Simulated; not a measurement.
# What TiNi (Pm-3m) distorts into

Aim: this structure of TiNi (Pm-3m) is to be tested for unstable modes, and one is followed downhill.

Calculated with an electronic-structure code; DFT PBEsol, scalar-relativistic, plane waves, PAW.

## Step 1: The structure

It takes space group Pm-3m (No. 221, cubic). The conventional cell has a = 2.970 Å, b = 2.970 Å, c = 2.970 Å, α = 90.00°, β = 90.00°, γ = 90.00°. Nearest to Ti lie 8 Ni at 2.57 Å. Nearest to Ni lie 8 Ti at 2.57 Å. Farther neighbours are not listed.

As a file:

```cif
data_structure
_symmetry_space_group_name_H-M 'Pm-3m'
_symmetry_Int_Tables_number 221
_cell_length_a 2.9696
_cell_length_b 2.9696
_cell_length_c 2.9696
_cell_angle_alpha 90.000
_cell_angle_beta 90.000
_cell_angle_gamma 90.000
_cell_volume 26.19
loop_
_atom_site_label
_atom_site_type_symbol
_atom_site_symmetry_multiplicity
_atom_site_Wyckoff_symbol
_atom_site_fract_x
_atom_site_fract_y
_atom_site_fract_z
_atom_site_occupancy
Ti1 Ti 1 b 0.50000 0.50000 0.50000 1
Ni1 Ni 1 a 0.00000 0.00000 0.00000 1
```

## Step 2: The dispersion

The cell comes from relaxations at this level that are not shown. Stability and thermal properties need the whole zone. Linear response on a 4×4×4 q mesh gives force constants as far as a supercell of that size would.

File input.yaml:

```yaml
crystal:
  lattice:
    - [2.9696097514, 0.0, 0.0]
    - [0.0, 2.9696097514, 0.0]
    - [0.0, 0.0, 2.9696097514]
  atoms:
    - { symbol: Ti, position: [0.5, 0.5, 0.5] }
    - { symbol: Ni, position: [0.0, 0.0, 0.0] }
kpoints:
  mp_grid: { grid: [12, 12, 12] }
hamiltonian:
  xc: pbesol
scf:
  occupations: { method: methfessel_paxton, width: 0.15 }
output:
  eigenvalues: true
phonons:
  method: dfpt
  qmesh: [4, 4, 4]
  temperatures: { t_max: 1000, t_step: 50 }
  qpath:
    path:
      - [[0.0, 0.0, 0.0], [0.0, 0.5, 0.0], [0.5, 0.5, 0.0], [0.0, 0.0, 0.0], [0.5, 0.5, 0.5], [0.0, 0.5, 0.0]]
      - [[0.5, 0.5, 0.5], [0.5, 0.5, 0.0]]
    npoints: 10
```

Started as:

```
dft run input.yaml --threads 4 --pin off --max-ram 7168MiB --backend cpu --events-out ev --progress --plain --runs-dir out
```

Numbers of over 12 decimals in the logs are rounded to 6 here.

Log:

```text
Engine: dft, aarch64-unknown-linux-gnu
Pseudopotentials: kind: paw
Pseudopotential: Ti, paw, valence charge 12, recommended cutoff 420 eV (normal), Ti.paw
Pseudopotential: Ni, paw, valence charge 18, recommended cutoff 420 eV (normal), Ni.paw
Functional definition: PBEsol
  exchange = pbesol_x
  correlation = pbesol_c
Crystal: 2 atoms, lattice volume = 26.188 Å³
Basis set: ecut = 420 eV, 485 PW (Γ), exchange–correlation on 40×40×40 points (8 copies of the dense FFT grid, shifted against one another)
Bands: 19, of which v1, the nominal top of the filled ones, is band 15 counted from 1 (14 counted from 0)
Symmetry: 48 space group operations
k-points: 84 of 1728
Non-local potential: Ti, projectors of the file, l = 0: 3, l = 1: 2, l = 2: 3, l = 3: 1
Non-local potential: Ni, projectors of the file, l = 0: 3, l = 1: 2, l = 2: 3, l = 3: 1
PAW form: soft (Blöchl's): semilocal exchange-correlation on the pseudo side does not see the compensation charge
PAW frozen core: Ti, regenerated for the run's functional, and the local potential with it (the file was generated under x = pbe(κ = 0.804, μ = 0.219515), c = pbe(β = 0.066725))
PAW frozen core: Ni, regenerated for the run's functional, and the local potential with it (the file was generated under x = pbe(κ = 0.804, μ = 0.219515), c = pbe(β = 0.066725))
PAW one-centre angular grid: Ti, 590 points (default); XC on 64 Gauss nodes
PAW one-centre angular grid: Ni, 590 points (default); XC on 64 Gauss nodes
Initial density: superposition of atomic densities (neutral atoms: chi_scale 0, normalization atom), corrected by the library's trained network
Initial wavefunctions: pseudopotential atomic-orbital guess
Functional: x = pbesol(κ = 0.804, μ = 0.123457), c = pbesol(β = 0.046)
SCF iter   1: F=—  HF=-8279.616040 eV  |F-HF|=—  |Δ(HF+E_count)|=         —  Δρ=2.95e-2  dr2=1.51e-1  ethr=1.77e-3  ⟨swp⟩=4.1  Hψ=5869  notcnv=0
preconditioner: auto → none  [metal: Δε(μ)=0.014 eV  Ē_g=4.147 eV  σ=0.150 eV  W_gap=0.08  n_scr=6 (ndim 8)  ℏωp=27.2 eV  f_vac=0.000  D(μ)=3.31/eV (n_scr^D=56)  sad-step TF]
SCF iter   2: F=—  HF=-8279.602520 eV  |F-HF|=—  |Δ(HF+E_count)|=   1.35e-2  S|Δr|=    0.00e0  Δρ=9.01e-3  dr2=1.67e-2  ethr=5.04e-4  ⟨swp⟩=2.0  Hψ=2534  notcnv=0
SCF iter   3: F=—  HF=-8279.600988 eV  |F-HF|=—  |Δ(HF+E_count)|=   1.53e-3  S|Δr|=    0.00e0  Δρ=1.82e-3  dr2=6.65e-4  ethr=5.56e-5  ⟨swp⟩=1.0  Hψ=1597  notcnv=0
SCF iter   4: F=—  HF=-8279.600934 eV  |F-HF|=—  |Δ(HF+E_count)|=   5.45e-5  S|Δr|=    0.00e0  Δρ=1.82e-4  dr2=2.55e-6  ethr=2.22e-6  ⟨swp⟩=1.6  Hψ=1806  notcnv=0
SCF iter   5: F=—  HF=-8279.600941 eV  |F-HF|=—  |Δ(HF+E_count)|=   7.66e-6  S|Δr|=    0.00e0  Δρ=2.77e-5  dr2=9.54e-8  ethr=8.49e-9  ⟨swp⟩=2.1  Hψ=2869  notcnv=0
SCF iter   6: F=—  HF=-8279.600941 eV  |F-HF|=—  |Δ(HF+E_count)|=   1.75e-8  S|Δr|=    0.00e0  Δρ=1.13e-5  dr2=2.10e-8  ethr=3.18e-10  ⟨swp⟩=2.0  Hψ=2849  notcnv=0
SCF iter   7: F=—  HF=-8279.600941 eV  |F-HF|=—  |Δ(HF+E_count)|=   4.04e-9  S|Δr|=    0.00e0  Δρ=7.52e-7  dr2=1.26e-10  ethr=7.01e-11  ⟨swp⟩=2.0  Hψ=2128  notcnv=0
SCF iter   8: F=-8279.600941 eV  HF=-8279.600941 eV  |F-HF|=1.82e-12  |Δ(HF+E_count)|=  7.28e-12  S|Δr|=    0.00e0  Δρ=9.71e-8  dr2=1.89e-12  ethr=1.00e-12  ⟨swp⟩=5.4  Hψ=7049  notcnv=0
SCF 1 converged in 8 iterations: F = -8279.600941 eV  dr2 = 1.89e-12
  greatest PAW one-centre occupation: 1.001 electrons in one spin orbital (limit 2), on the Ni atom at site 1 (counted from 0), in its partial waves of l = 1
Initial density: read from a saved state, or passed on in memory by an earlier SCF of this step, an earlier step, the calling program or the single point that the run made first
iter 1 solved again at ethr=1.20e-9 eV; its pass at ethr=3.10e-3 eV (dr2=3.61e-7 eV) is discarded
SCF iter   1: F=—  HF=-8279.600941 eV  |F-HF|=—  |Δ(HF+E_count)|=         —  Δρ=3.76e-7  dr2=3.14e-11  ethr=1.20e-9  ⟨swp⟩=4.1  Hψ=12170  notcnv=0
preconditioner: auto → none  [metal: Δε(μ)=0.011 eV  Ē_g=4.170 eV  σ=0.150 eV  W_gap=0.06  n_scr=6 (ndim 8)  ℏωp=27.2 eV  f_vac=0.000  D(μ)=3.47/eV (n_scr^D=56)]
SCF iter   2: F=—  HF=-8279.600941 eV  |F-HF|=—  |Δ(HF+E_count)|=   2.80e-8  S|Δr|=    0.00e0  Δρ=3.67e-7  dr2=2.69e-11  ethr=1.00e-12  ⟨swp⟩=2.5  Hψ=2735  notcnv=0
SCF iter   3: F=-8279.600941 eV  HF=-8279.600941 eV  |F-HF|=1.27e-11  |Δ(HF+E_count)|=    0.00e0  S|Δr|=    0.00e0  Δρ=2.12e-7  dr2=9.86e-12  ethr=1.00e-12  ⟨swp⟩=1.8  Hψ=3874  notcnv=0
SCF 2 converged in 3 iterations: F = -8279.600941 eV  dr2 = 9.86e-12
phonons: the bands overlap, so this run is a metal and interpolates without the dipole-dipole term. If the crystal is really an insulator or semiconductor, its LO-TO splitting is missing
NSCF: frozen V_eff on 84 k-points
NSCF: frozen V_eff on 196 k-points
DFPT response loops at q = (0, 0, 0) (fractional): preconditioner auto → Kerker (q_TF=auto, 2.791 Å⁻¹) (partly filled bands, converged f_vac=0.000); β = 1.00, the filter's whole step (`scf.mixing.beta` (0.50) is not read by the response loops under this deck's `scf.mixing.preconditioner`; to damp them name `kerker` or `kerker_dos`, under which they read `scf.mixing.beta`, and type it under 1.00, their step now; both keys bind the ground state too); Broyden in place of MSR1
NSCF: frozen V_eff on 1176 k-points
DFPT response loops at q = (0, 0, 0.25) (fractional): mixed as the last ones told, above
NSCF: frozen V_eff on 686 k-points
DFPT response loops at q = (0, 0, -0.5) (fractional): mixed as the last ones told, above
NSCF: frozen V_eff on 2016 k-points
DFPT response loops at q = (0, 0.25, 0.25) (fractional): mixed as the last ones told, above
NSCF: frozen V_eff on 1176 k-points
DFPT response loops at q = (0, 0.25, -0.5) (fractional): mixed as the last ones told, above
NSCF: frozen V_eff on 686 k-points
DFPT response loops at q = (0, -0.5, -0.5) (fractional): mixed as the last ones told, above
NSCF: frozen V_eff on 1872 k-points
DFPT response loops at q = (0.25, 0.25, 0.25) (fractional): mixed as the last ones told, above
NSCF: frozen V_eff on 2016 k-points
DFPT response loops at q = (0.25, 0.25, -0.5) (fractional): mixed as the last ones told, above
NSCF: frozen V_eff on 1176 k-points
DFPT response loops at q = (0.25, -0.5, -0.5) (fractional): mixed as the last ones told, above
NSCF: frozen V_eff on 392 k-points
DFPT response loops at q = (-0.5, -0.5, -0.5) (fractional): mixed as the last ones told, above
SCF converged after 8 iterations
Stability not checked: this state was not tested for a lower state beside it, because cold or Methfessel-Paxton smearing, or corrected tetrahedra, fill the levels in a way that the test cannot read (fill_not_monotonic; see scf.lower_state_search)
Free energy (F): -8279.600941 eV
Harris-Foulkes:  -8279.600941 eV  (|F-HF|=1.82e-12)
Internal energy: -8279.596574 eV  (E = F + TS)
E sigma→0 (E₀):  -8279.599850 eV
Entropy (-TS):   -0.004367 eV (-2.184 meV/atom)
Fermi energy:    16.723694 eV
--- Per-component energies (eV) ---
  E_band       = -437.681260
  E_kinetic    = 557.321316
  E_local      = -4530.926704  (includes V_loc(G=0)·N_el)
  E_nonlocal   = 642.820910
  E_hartree    = 1908.563986
  E_xc         = -182.564775
  E_vxc        = -232.674105  (∫ρ·V_xc dr)
  E_paw        = -2615.826451  (= ΣΔE_a)
  E_vpaw       = -691.351294  (= ΣTr[D̂ρ^β])
  E_aug_tail   = 0.000554  (compensation charges beyond the density's cutoff)
  E_ewald      = -4059.322083
  E_core_change = 0.336673  (= ΣΔE_core)
  E_smearing   = -0.004367  (= −TS)
  E_closure    = 0.000000  (closes the sum)
  Σ components = -8279.600941   (vs F -8279.600941, Δ=0.00e0)
--- Band table (eV; the first three rows and the last of 84) ---
  k-point 0: bands = [... 11 lower, 14.6610, 14.6610, 14.6610, 17.1747, 17.1747, 19.4041, 19.4041, 19.4041]
  k-point 1: bands = [... 11 lower, 14.6512, 14.6512, 14.6806, 17.1149, 17.1981, 19.2135, 19.2135, 19.3804]
  k-point 2: bands = [... 11 lower, 14.6261, 14.6261, 14.7353, 16.9412, 17.2369, 18.7561, 18.7561, 19.3144]
  k-point 83: bands = [... 11 lower, 14.4703, 14.4703, 14.4703, 15.4177, 15.4177, 19.9565, 19.9565, 22.9456]
--- Phonons (Γ-DFPT): 2 representative perturbations + reference (Σ response iterations 7) ---
  ASR residual: 9.372e-5 → 0.000e0 eV/Å²; symmetrization residual: 4.774e-6 eV/Å²
  ASR residual per site (eV/Å²): 3.13e-5 9.37e-5
  Γ frequencies (cm⁻¹): 0.00 0.00 0.00 214.90 214.90 214.90
--- Phonons (arbitrary-q DFPT): 10 irreducible q on the 4×4×4 mesh ---
  q = [0.0000, 0.0000, 0.0000] (star 1, of the zone-centre solve; hermiticity 2.13e-6, symmetrization 3.12e-12): 0.00 0.00 0.00 214.90 214.90 214.90
  q = [0.0000, 0.0000, 0.2500] (star 6, 4 solved perturbations in 1848 linear systems a pass and spin channel, the states on 588 of 1728 k-point pairs; hermiticity 2.35e-6, symmetrization 8.89e-13): 67.75 67.75 105.37 199.41 199.41 213.18
  q = [0.0000, 0.0000, -0.5000] (star 3, 4 solved perturbations in 1078 linear systems a pass and spin channel, the states on 343 of 1728 k-point pairs; hermiticity 1.13e-6, symmetrization 5.64e-7): 93.44 132.76 132.76 164.11 164.11 289.77
  q = [0.0000, 0.2500, 0.2500] (star 12, 4 solved perturbations in 3108 linear systems a pass and spin channel, the states on 1008 of 1728 k-point pairs; hermiticity 1.11e-6, symmetrization 5.74e-13): -31.94 80.80 94.02 181.02 212.84 221.05
  q = [0.0000, 0.2500, -0.5000] (star 12, 6 solved perturbations on 588 of 1728 k-point pairs; hermiticity 7.80e-7, symmetrization 2.60e-7): -55.82 59.13 124.57 156.52 220.98 281.63
  q = [0.0000, -0.5000, -0.5000] (star 3, 4 solved perturbations in 1078 linear systems a pass and spin channel, the states on 343 of 1728 k-point pairs; hermiticity 9.81e-8, symmetrization 8.17e-12): -93.07 -93.07 110.27 151.28 268.69 268.69
  q = [0.2500, 0.2500, 0.2500] (star 8, 2 solved perturbations on 936 of 1728 k-point pairs; hermiticity 1.46e-6, symmetrization 1.75e-12): -59.82 53.41 53.41 211.52 211.52 217.50
  q = [0.2500, 0.2500, -0.5000] (star 12, 4 solved perturbations in 3108 linear systems a pass and spin channel, the states on 1008 of 1728 k-point pairs; hermiticity 8.10e-7, symmetrization 9.60e-8): -76.85 50.85 106.09 193.59 210.45 273.56
  q = [0.2500, -0.5000, -0.5000] (star 6, 4 solved perturbations in 1848 linear systems a pass and spin channel, the states on 588 of 1728 k-point pairs; hermiticity 1.11e-6, symmetrization 6.08e-8): -39.37 -39.37 94.89 182.80 266.81 266.81
  q = [-0.5000, -0.5000, -0.5000] (star 1, 2 solved perturbations on 196 of 1728 k-point pairs; hermiticity 3.77e-9, symmetrization 1.89e-9): 54.19 54.19 54.19 262.31 262.31 262.31
  sum rule: each row above includes the acoustic sum rule's correction from the zone centre's row sums; it moved no ω² by more than (0.66 cm⁻¹)²
  mesh force constants: q→R imaginary residual 2.25e-18; ASR residual 9.372e-5 → 0.000e0 eV/Å²; symmetrization residual 5.329e-15 eV/Å²
  interpolated dispersion: 62 rows × 6 modes
  density of states and harmonic sums: on the 24×24×24 q-mesh, interpolated from the force constants of a 4×4×4 supercell (no non-analytic term)
  largest difference from the sums on the solved wave vectors: F 2.64e-2 eV, S 2.86e-5 and C_V 3.86e-6 eV/K
  zero-point energy: 0.050545 eV/cell   skipped modes (ω ≤ 0): 438, of them read as no rigid motion or as one in doubt: 435 (9.897e-1 modes/cell left out, lowest -93.07 cm⁻¹)   left out of the sums: 1.65e-1 of the cell's modes: C_V's classical limit lies that fraction below 3 k_B per atom; for a crystal, a wire or a layer, F and S can be off by more, and a phonons.interpolated_qmesh denser along its periods is the remedy for the sampling
```

Elapsed: 3.5 min, on 4 threads of Arm Neoverse V2, shared host; peak memory 1.6 GiB.

The column dr2 measures how far the density is from self-consistency, as an energy; F and HF (Harris–Foulkes) agree once it is small.

This run has no spin polarisation, although Ni can carry a moment.

Numbers from this step:

- volume per atom: 13.09 Å³
- gap on the k-mesh: 0 eV
- sum-rule residual before enforcement: 9.37e-5 eV/Å²
- lowest frequency on the path: -93.07 cm⁻¹
- point group: m-3m
- highest frequency on the path or at a solved wavevector: 289.8 cm⁻¹
- highest optical mode at the zone centre (no LO-TO term): 214.9 cm⁻¹
- lowest optical zone-centre mode: 214.9 cm⁻¹
- lowest mode on the q mesh (acoustic modes at Γ apart): -93.07 cm⁻¹

Frequencies (cm⁻¹) solved at each irreducible wavevector; negative means imaginary. Frequencies by wavevector, by row:

| q in reciprocal lattice units | star | mode 1 | mode 2 | mode 3 | mode 4 | mode 5 | mode 6 |
| --- | --- | --- | --- | --- | --- | --- | --- |
| 0 0 0 | 1 | 0 | 0 | 0 | 214.9 | 214.9 | 214.9 |
| 0 0 0.25 | 6 | 67.8 | 67.8 | 105.4 | 199.4 | 199.4 | 213.2 |
| 0 0 -0.5 | 3 | 93.4 | 132.8 | 132.8 | 164.1 | 164.1 | 289.8 |
| 0 0.25 0.25 | 12 | -31.9 | 80.8 | 94 | 181 | 212.8 | 221.1 |
| 0 0.25 -0.5 | 12 | -55.8 | 59.1 | 124.6 | 156.5 | 221 | 281.6 |
| 0 -0.5 -0.5 | 3 | -93.1 | -93.1 | 110.3 | 151.3 | 268.7 | 268.7 |
| 0.25 0.25 0.25 | 8 | -59.8 | 53.4 | 53.4 | 211.5 | 211.5 | 217.5 |
| 0.25 0.25 -0.5 | 12 | -76.8 | 50.9 | 106.1 | 193.6 | 210.4 | 273.6 |
| 0.25 -0.5 -0.5 | 6 | -39.4 | -39.4 | 94.9 | 182.8 | 266.8 | 266.8 |
| -0.5 -0.5 -0.5 | 1 | 54.2 | 54.2 | 54.2 | 262.3 | 262.3 | 262.3 |

Interpolated from a 4×4×4 q mesh. The phonon branches at the labelled points (cm⁻¹):

| point | branch 1 | branch 2 | branch 3 | branch 4 | branch 5 | branch 6 |
| --- | --- | --- | --- | --- | --- | --- |
| Γ | 0 | 0 | 0 | 215 | 215 | 215 |
| halfway | 68 | 68 | 105 | 199 | 199 | 213 |
| X | 93 | 133 | 133 | 164 | 164 | 290 |
| halfway | -56 | 59 | 125 | 156 | 221 | 282 |
| M | -93 | -93 | 110 | 151 | 269 | 269 |
| halfway | -32 | 81 | 94 | 181 | 213 | 221 |
| Γ | 0 | 0 | 0 | 215 | 215 | 215 |
| halfway | -60 | 53 | 53 | 212 | 212 | 218 |
| R | 54 | 54 | 54 | 262 | 262 | 262 |
| halfway | -77 | 51 | 106 | 194 | 210 | 274 |
| X | 93 | 133 | 133 | 164 | 164 | 290 |
| jump to R | 54 | 54 | 54 | 262 | 262 | 262 |
| halfway | -39 | -39 | 95 | 183 | 267 | 267 |
| M | -93 | -93 | 110 | 151 | 269 | 269 |

The phonon branches as a text plot (rows in cm⁻¹):

```
    282 |      *******                               *****
    266 |             ****                   ********     *******
    250 |     *      *    *                 *    *        *
    234 |    *      *      **            ***      *        *
    218 |** *                ********   ***        **
    202 | ***      *           **  * ***             **     *
    186 |    **   *          ***    *               ** *     *
    170 |      ***         **        **               ****
    154 |         *********                                   ***
    138 |       **                                      **
    122 |      * *****   **          **              ****
    106 |   ***   *   ***  ** **    *               *  *      ***
     90 |    * *** *         *                    **  *  *  **
     74 |  **                ** *                *   *  *  *
     58 | *                    *   *   **********   *     *
     43 |  *      *             **     *     *   ***   *   *
     27 |**                **
     11 |*                       *   **     *               *
     -5 |                        ****
    -21 |           *          **
    -37 |          *       ****                   *          *
    -53 |                 *             *  *          *
    -69 |           **   *               **        ***        *
    -85 |            ****                                      **
         Γ      X      M          Γ            R        X|R     M
```

Symmetry leaves 10 wavevectors to solve. The lowest mode among them, the acoustic zeros apart, lies at q = (0, -0.5, -0.5) and is imaginary, 93.1i cm⁻¹, so the energy falls along it.

## Step 3: The mode frozen in, largest atomic shift 0 Å

The mode followed lies at q = (0, -0.5, -0.5) with frequency 93.1i cm⁻¹ and is 2-fold degenerate, the softest among the wavevectors solved. At small amplitude the distorted cell has space group no. 10 by a symmetry search on the positions. The undistorted cell that holds it gives the zero of energy on the same k mesh.

System of this step: TiNi. Symmetry: Pm-3m, No. 221, cubic system. Conventional cell: a = 2.970 Å, b = 2.970 Å, c = 2.970 Å, α = 90.00°, β = 90.00°, γ = 90.00°. Nearest to Ti lie 8 Ni at 2.57 Å. Nearest to Ni lie 8 Ti at 2.57 Å. Farther neighbours are not listed.

File input.yaml:

```yaml
crystal:
  lattice:
    - [-2.9696097514, 0.0, 0.0]
    - [0.0, -2.9696097514, -2.9696097514]
    - [0.0, -2.9696097514, 2.9696097514]
  atoms:
    - { symbol: Ti, position: [0.5, 0.0, 0.5] }
    - { symbol: Ti, position: [0.5, 0.5, 0.0] }
    - { symbol: Ni, position: [1.0, 0.5, 0.5] }
    - { symbol: Ni, position: [1.0, 0.0, 0.0] }
kpoints:
  mp_grid: { grid: [14, 10, 10] }
hamiltonian:
  xc: pbesol
scf:
  occupations: { method: methfessel_paxton, width: 0.15 }
output:
  forces: true
  stress: true
  eigenvalues: true
```

Log:

```text
[...]
Crystal: 4 atoms, lattice volume = 52.375 Å³
Basis set: ecut = 420 eV, 1021 PW (Γ), exchange–correlation on 40×60×60 points (8 copies of the dense FFT grid, shifted against one another)
Bands: 36, of which v1, the nominal top of the filled ones, is band 30 counted from 1 (29 counted from 0)
Symmetry: 32 space group operations
[...]
k-points: 168 of 1400
[...]
k-point 0: bands = [... 26 lower, 15.4026, 15.9605, 17.1679, 17.1679, 17.1708, 17.1734, 17.6548, 19.0863, ... 2 higher]
  k-point 1: bands = [... 26 lower, 15.2677, 15.8166, 16.9570, 17.1465, 17.1740, 17.2051, 17.7093, 19.0091, ... 2 higher]
  k-point 2: bands = [... 26 lower, 14.9358, 15.3690, 16.7263, 17.0780, 17.1839, 17.2654, 17.6627, 18.8018, ... 2 higher]
  k-point 167: bands = [... 26 lower, 15.9581, 15.9581, 17.1670, 17.1670, 17.1712, 17.1712, 17.6558, 17.6558, ... 2 higher]
[key lines of the parts left out:]
SCF converged after 7 iterations
Free energy (F): -16559.208268 eV
Fermi energy:    16.707664 eV
P = ⅓ Tr σ = 0.1125 GPa (1.125 kbar)
```

Wall time 3.4 s (4 threads); peak memory 0.52 GiB; 13 s of CPU time.

This step gave:

```yaml
pressure: 0.1125 GPa
energy_from_the_undistorted_cell: 0 meV/atom
```

The run ends at a pressure of 0.11 GPa.

(Part 1 of 3 ends here.)

[Logs are printed without paths, hosts, clocks, repeated set-up lines and the standing remarks that a program may print on its own settings, such as how far it seeks lower states.]

[Hosts, paths, dates, database ids (printed as entryN), source tags and the programs' standing remarks are cut or masked in the printed files.]
